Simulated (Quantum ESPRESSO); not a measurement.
**PtS2 (P-3m1): zone-centre phonons**

Which modes does PtS2 (P-3m1) have at the zone centre?

Method: DFT LDA, scalar-relativistic, plane waves, PseudoDojo norm-conserving pseudopotentials, in Quantum ESPRESSO 8.0 development, patched.

**1. Set-up**

Symmetry: P-3m1, No. 164, trigonal system. Conventional cell: a = 3.543 Å, b = 3.543 Å, c = 5.039 Å, α = 90.00°, β = 90.00°, γ = 120.00°. Nearest to Pt lie 6 S at 2.34 Å. S has 3 Pt at 2.34 Å nearest. Farther neighbours and most contacts between anions are not listed.

**2. A first look**

Before anything dear is run, a loose run with smearing shows whether this is a metal and how far the cell is from rest.

File probe.in:

```
&CONTROL
  calculation = 'scf'
  prefix      = 'x'
  outdir      = './tmp'
  pseudo_dir  = './pseudo'
  tprnfor     = .true.
  tstress     = .true.
  verbosity   = 'high'
/
&SYSTEM
  ibrav       = 4
  celldm(1)   = 6.6956776
  celldm(3)   = 1.42210431
  nat         = 3
  ntyp        = 2
  ecutwfc     = 84.0
  occupations = 'smearing'
  smearing    = 'gaussian'
  degauss     = 0.01
/
&ELECTRONS
  conv_thr         = 1.0d-07
  mixing_beta      = 0.7
  electron_maxstep = 100
/
ATOMIC_SPECIES
 Pt    195.0840  Pt.upf
 S      32.0600  S.upf
ATOMIC_POSITIONS crystal
 Pt     0.000000000   0.000000000   0.000000000
 S      0.333333330   0.666666670   0.227000000
 S      0.666666670   0.333333330   0.773000000
K_POINTS automatic
 6 6 4 0 0 0
```

Launch:

```console
> OMP_NUM_THREADS=1 mpirun -n 4 pw.x -nk 4 -in probe.in > probe.out
```

The program printed:

```text
[banners, grids, parts of the stress and lines that vanish by symmetry left out]
Program PWSCF v.8.0dev
     bravais-lattice index     =            4
     lattice parameter (alat)  =       6.6957  a.u.
[...]
kinetic-energy cutoff     =      84.0000  Ry
     charge density cutoff     =     336.0000  Ry
     scf convergence threshold =      1.0E-07
[...]
Exchange-correlation= SLA-PW-NOGX-NOGC
                           (   1   4   0   0   0   0   0)
[...]
12 Sym. Ops., with inversion, found
[...]
(     0          1          0      )
                  (     0          0          1      )
[...]
(  0.0000000  1.0000000  0.0000000 )
                  (  0.0000000  0.0000000  1.0000000 )
[...]
(    -1         -1          0      )
                  (     0          0         -1      )
[...]
(    -1          0          0      )
                  (     0          0          1      )
[...]
( -0.8660254 -0.5000000  0.0000000 )
                  (  0.0000000  0.0000000  1.0000000 )
[...]
number of k points=    24  Gaussian smearing, width (Ry)=  0.0100
[...]
End of self-consistent calculation
[...]
the Fermi energy is    11.2090 ev
!    total energy              =    -305.69993197 Ry
[...]
convergence has been achieved in   9 iterations
[...]
atom    1 type  1   force =     0.00000000    0.00000000    0.00000000
     atom    2 type  2   force =     0.00000000   -0.00000000    0.03076057
     atom    3 type  2   force =    -0.00000000   -0.00000000   -0.03076057
[...]
Total force =     0.043502     Total SCF correction =     0.000277
[...]
total   stress  (Ry/bohr**3)                   (kbar)     P=       33.74
[...]
XML data file, charge density, pseudopotentials, collected wavefunctions

   JOB DONE.
```

The job ended after 9 s (4 MPI ranks of Arm Neoverse V2, shared host).

Read from the output:

```yaml
volume_per_atom: 18.26 Å³
pressure: 3.374 GPa
gap_on_the_k_mesh: 0.8537 eV
```

A gap of 0.85 eV opens on this mesh, so the crystal is taken as an insulator; the start stands at 3.4 GPa.

**3. Relaxing the cell and atoms**

The relaxation runs at a cutoff a fifth above that of the response, since stress converges more slowly with the basis than frequencies do. Forces and stress are brought to rest with tight thresholds.

File relax.in:

```
&CONTROL
  calculation   = 'vc-relax'
  prefix        = 'x'
  outdir        = './tmp'
  pseudo_dir    = './pseudo'
  tprnfor       = .true.
  tstress       = .true.
  forc_conv_thr = 2.0d-05
  etot_conv_thr = 1.0d-07
  nstep         = 40
/
&SYSTEM
  ibrav       = 4
  celldm(1)   = 6.6956776
  celldm(3)   = 1.42210431
  nat         = 3
  ntyp        = 2
  ecutwfc     = 101
  occupations = 'fixed'
  nbnd        = 17
/
&ELECTRONS
  conv_thr         = 1.0d-11
  mixing_beta      = 0.7
  electron_maxstep = 100
/
&IONS
/
&CELL
  press_conv_thr = 0.2
/
ATOMIC_SPECIES
 Pt    195.0840  Pt.upf
 S      32.0600  S.upf
ATOMIC_POSITIONS crystal
 Pt     0.000000000   0.000000000   0.000000000
 S      0.333333330   0.666666670   0.227000000
 S      0.666666670   0.333333330   0.773000000
K_POINTS automatic
 9 9 6 0 0 0
```

Launch:

```console
> OMP_NUM_THREADS=1 mpirun -n 4 pw.x -nk 4 -in relax.in > relax.out
```

The program printed:

```text
[banners, grids, parts of the stress and lines that vanish by symmetry left out]
[banner, memory and clock lines left out]
Program PWSCF v.8.0dev

[...]
kinetic-energy cutoff     =     101.0000  Ry
     charge density cutoff     =     404.0000  Ry
     scf convergence threshold =      1.0E-11
[...]
energy convergence thresh.=      1.0E-07
     force convergence thresh. =      2.0E-05
     press convergence thresh. =      2.0E-01
     Exchange-correlation= SLA-PW-NOGX-NOGC
                           (   1   4   0   0   0   0   0)
[...]
12 Sym. Ops., with inversion, found
[...]
number of k points=    62
[...]
End of self-consistent calculation
[...]
highest occupied, lowest unoccupied level (ev):    10.7955   11.6595
!    total energy              =    -305.70022488 Ry
[...]
convergence has been achieved in  12 iterations
[...]
atom    1 type  1   force =     0.00000000    0.00000000    0.00000000
     atom    2 type  2   force =     0.00000000    0.00000000    0.03065130
     atom    3 type  2   force =     0.00000000    0.00000000   -0.03065130
     Total force =     0.043347     Total SCF correction =     0.000008
[...]
total   stress  (Ry/bohr**3)                   (kbar)     P=       33.60
[...]
number of bfgs steps    =   0
[...]
CELL_PARAMETERS (alat=  6.69567760)
[...]
ATOMIC_POSITIONS (crystal)
Pt               0.0000000000        0.0000000000        0.0000000000
S                0.3333333300        0.6666666700        0.2302190147
S                0.6666666700        0.3333333300        0.7697809853
[...]
New effective cutoffs (rho, wfc):  399.34   99.90
[...]
End of self-consistent calculation
[...]
highest occupied, lowest unoccupied level (ev):    10.4634   11.2921
!    total energy              =    -305.70210621 Ry
[...]
convergence has been achieved in   8 iterations
[...]
atom    1 type  1   force =     0.00000000    0.00000000    0.00000000
     atom    2 type  2   force =     0.00000000    0.00000000    0.01240930
     atom    3 type  2   force =    -0.00000000    0.00000000   -0.01240930
     Total force =     0.017549     Total SCF correction =     0.000001
[...]
total   stress  (Ry/bohr**3)                   (kbar)     P=       -6.56
[...]
number of bfgs steps    =   1
[...]
CELL_PARAMETERS (alat=  6.69567760)
[...]
ATOMIC_POSITIONS (crystal)
Pt               0.0000000000        0.0000000000        0.0000000000
[...]
New effective cutoffs (rho, wfc):  400.10  100.05
[...]
End of self-consistent calculation
[...]
highest occupied, lowest unoccupied level (ev):    10.4898   11.3122
!    total energy              =    -305.70255045 Ry
[...]
convergence has been achieved in   8 iterations
[...]
atom    1 type  1   force =     0.00000000   -0.00000000    0.00000000
     atom    2 type  2   force =     0.00000000    0.00000000    0.00816459
     atom    3 type  2   force =     0.00000000    0.00000000   -0.00816459
     Total force =     0.011546     Total SCF correction =     0.000007
[...]
total   stress  (Ry/bohr**3)                   (kbar)     P=      -11.19
[...]
number of bfgs steps    =   2
[...]
CELL_PARAMETERS (alat=  6.69567760)
[...]
ATOMIC_POSITIONS (crystal)
[...]
number of bfgs steps    =  12
[...]
highest occupied, lowest unoccupied level (ev):    13.1631   13.1577
[...]
!    total energy              =    -305.70691105 Ry
[...]
convergence has been achieved in   8 iterations
[...]
Total force =     0.000095     Total SCF correction =     0.000001
[...]
total   stress  (Ry/bohr**3)                   (kbar)     P=        1.50
[...]
number of bfgs steps    =  13
[...]
highest occupied, lowest unoccupied level (ev):    13.1647   13.1485
[...]
!    total energy              =    -305.70691642 Ry
[...]
convergence has been achieved in   7 iterations
[...]
Total force =     0.000093     Total SCF correction =     0.000000
[...]
total   stress  (Ry/bohr**3)                   (kbar)     P=        0.06
[...]
number of bfgs steps    =  14
[...]
New effective cutoffs (rho, wfc):  491.51  123.77
[...]
highest occupied, lowest unoccupied level (ev):    13.1708   13.1515
[...]
!    total energy              =    -305.70691649 Ry
[...]
convergence has been achieved in   7 iterations
[...]
atom    2 type  2   force =    -0.00000000    0.00000000    0.00002576
     atom    3 type  2   force =     0.00000000   -0.00000000   -0.00002576
     Total force =     0.000036     Total SCF correction =     0.000000
[...]
total   stress  (Ry/bohr**3)                   (kbar)     P=        0.02
[...]
number of bfgs steps    =  15
[...]
CELL_PARAMETERS (alat=  6.69567760)
[...]
ATOMIC_POSITIONS (crystal)
[...]
New effective cutoffs (rho, wfc):  491.55  123.78
[...]
End of self-consistent calculation
[...]
highest occupied, lowest unoccupied level (ev):    13.1720   13.1522
[...]
!    total energy              =    -305.70691649 Ry
[...]
convergence has been achieved in   6 iterations
[...]
atom    1 type  1   force =     0.00000000    0.00000000    0.00000000
     atom    2 type  2   force =     0.00000000    0.00000000    0.00000715
     atom    3 type  2   force =     0.00000000    0.00000000   -0.00000715
     Total force =     0.000010     Total SCF correction =     0.000000
[...]
total   stress  (Ry/bohr**3)                   (kbar)     P=        0.01
[...]
bfgs converged in  17 scf cycles and  16 bfgs steps
[...]
End of BFGS Geometry Optimization
     Final enthalpy           =    -305.7069164949 Ry
     File ./tmp/x.bfgs deleted, as requested
[...]
CELL_PARAMETERS (alat=  6.69567760)
[...]
ATOMIC_POSITIONS (crystal)
[...]
S                0.3333333300        0.6666666700        0.2610419296
S                0.6666666700        0.3333333300        0.7389580704
[...]
Final scf calculation at the relaxed structure.
[...]
kinetic-energy cutoff     =     101.0000  Ry
     charge density cutoff     =     404.0000  Ry
     scf convergence threshold =      1.0E-13
[...]
press convergence thresh. =      2.0E-01
     Exchange-correlation= SLA-PW-NOGX-NOGC
                           (   1   4   0   0   0   0   0)
[...]
12 Sym. Ops., with inversion, found
[...]
number of k points=    62
[...]
End of self-consistent calculation
[...]
highest occupied, lowest unoccupied level (ev):    13.1720   13.1522
[...]
!    total energy              =    -305.70690162 Ry
[...]
convergence has been achieved in  16 iterations
[...]
atom    1 type  1   force =     0.00000000    0.00000000    0.00000000
     atom    2 type  2   force =     0.00000000    0.00000000    0.00000873
     atom    3 type  2   force =    -0.00000000   -0.00000000   -0.00000873
     Total force =     0.000012     Total SCF correction =     0.000000
[...]
total   stress  (Ry/bohr**3)                   (kbar)     P=       -0.02
[...]
XML data file, charge density, pseudopotentials, collected wavefunctions
```

Wall time 8.1 min (4 MPI ranks); 32 min of CPU time.

Relaxation path:

```csv
step,energy less that of the first step (eV),largest force (eV/Å),volume (Å³)
1,0.0000,0.7881,54.78
2,-0.0256,0.3191,55.73
3,-0.0316,0.2099,55.63
4,-0.0375,0.1352,55.35
5,-0.0441,0.0580,54.79
6,-0.0493,0.0160,53.88
7,-0.0524,0.0281,53.38
8,-0.0559,0.0315,52.94
9,-0.0614,0.0321,52.35
10,-0.0694,0.0292,51.53
11,-0.0795,0.0233,50.38
12,-0.0854,0.0252,48.88
13,-0.0892,0.0091,49.58
14,-0.0910,0.0017,49.89
15,-0.0910,0.0017,49.90
16,-0.0910,0.0007,49.89
17,-0.0910,0.0002,49.89
18,-0.0908,0.0002,49.89
```

```csv
"conventional cell, symmetrised",before,after,change
a (Å),3.543,3.559,+0.4 %
b (Å),3.543,3.559,+0.4 %
c (Å),5.039,4.548,-9.7 %
volume (Å³/atom),18.26,16.63,-8.9 %
```

The atoms that moved most (Å, as changes of fractional coordinates times the final cell):

```csv
atom,dx,dy,dz,length
S3,0.000,0.000,-0.155,0.155
S2,0.000,0.000,0.155,0.155
```

The relaxed structure:

```
CELL_PARAMETERS angstrom
3.55899 0.00000 0.00000
-1.77949 3.08217 0.00000
0.00000 0.00000 4.54772
ATOMIC_POSITIONS crystal
Pt 0.00000 0.00000 0.00000
S 0.33333 0.66667 0.26104
S 0.66667 0.33333 0.73896
```

The last row of the table of steps is pw.x's closing run on a basis chosen anew for the final cell, so its energy can jump.

Numbers from this step:

```
volume per atom   : 16.63 Å³
pressure          : -0.002333 GPa
gap on the k-mesh : 0 eV
```

The volume changes by -8.9 % from the cell with which this run began.

**4. Self-consistent run for the response**

Perturbation theory inherits every error of the wavefunctions, so the threshold is set near the limit of the arithmetic. Occupations are smeared.

File scf.in:

```
&CONTROL
  calculation = 'scf'
  prefix      = 'x'
  outdir      = './tmp'
  pseudo_dir  = './pseudo'
  tprnfor     = .true.
  tstress     = .true.
/
&SYSTEM
  ibrav       = 4
  celldm(1)   = 6.72551153
  celldm(3)   = 1.27781324
  nat         = 3
  ntyp        = 2
  ecutwfc     = 84.0
  occupations = 'smearing'
  smearing    = 'gaussian'
  degauss     = 0.003
/
&ELECTRONS
  conv_thr         = 1.0d-12
  mixing_beta      = 0.7
  electron_maxstep = 100
/
ATOMIC_SPECIES
 Pt    195.0840  Pt.upf
 S      32.0600  S.upf
ATOMIC_POSITIONS crystal
 Pt     0.000000000   0.000000000   0.000000000
 S      0.333333333   0.666666667   0.261041930
 S      0.666666667   0.333333333   0.738958070
K_POINTS automatic
 15 15 10 0 0 0
```

Launch:

```console
> OMP_NUM_THREADS=1 mpirun -n 4 pw.x -nk 4 -in scf.in > scf.out
```

The program printed:

```text
[banners, grids, parts of the stress and lines that vanish by symmetry left out]
[banner, memory and clock lines left out]
Program PWSCF v.8.0dev

[...]
kinetic-energy cutoff     =      84.0000  Ry
     charge density cutoff     =     336.0000  Ry
     scf convergence threshold =      1.0E-12
[...]
Exchange-correlation= SLA-PW-NOGX-NOGC
                           (   1   4   0   0   0   0   0)
[...]
12 Sym. Ops., with inversion, found
[...]
number of k points=   238  Gaussian smearing, width (Ry)=  0.0030
[...]
c_bands: 1 eigenvalues not converged on the other pools
[...]
End of self-consistent calculation
[...]
the Fermi energy is    12.9865 ev
!    total energy              =    -305.70689411 Ry
[...]
convergence has been achieved in  13 iterations
[...]
atom    1 type  1   force =     0.00000000    0.00000000    0.00000000
     atom    2 type  2   force =    -0.00000000   -0.00000000    0.00048575
     atom    3 type  2   force =     0.00000000    0.00000000   -0.00048575
     Total force =     0.000687     Total SCF correction =     0.000001
[...]
total   stress  (Ry/bohr**3)                   (kbar)     P=       -0.10
[...]
XML data file, charge density, pseudopotentials, collected wavefunctions
```

Elapsed: 92 s, on 4 MPI ranks.

Numbers from this step:

| Property | Result |
| --- | --- |
| pressure | -0.01 GPa |

The cell stands at -0.01 GPa, close enough for phonons.

(Continued in part 2 of 2.)

[Host names and launcher messages were left out of these logs when they were recorded.]

[Logs are printed without paths, hosts, clocks, repeated set-up lines and the standing remarks that a program may print on its own settings, such as how far it seeks lower states.]

[Hosts, paths, dates, database ids (printed as entryN), source tags and the programs' standing remarks are cut or masked in the printed files.]
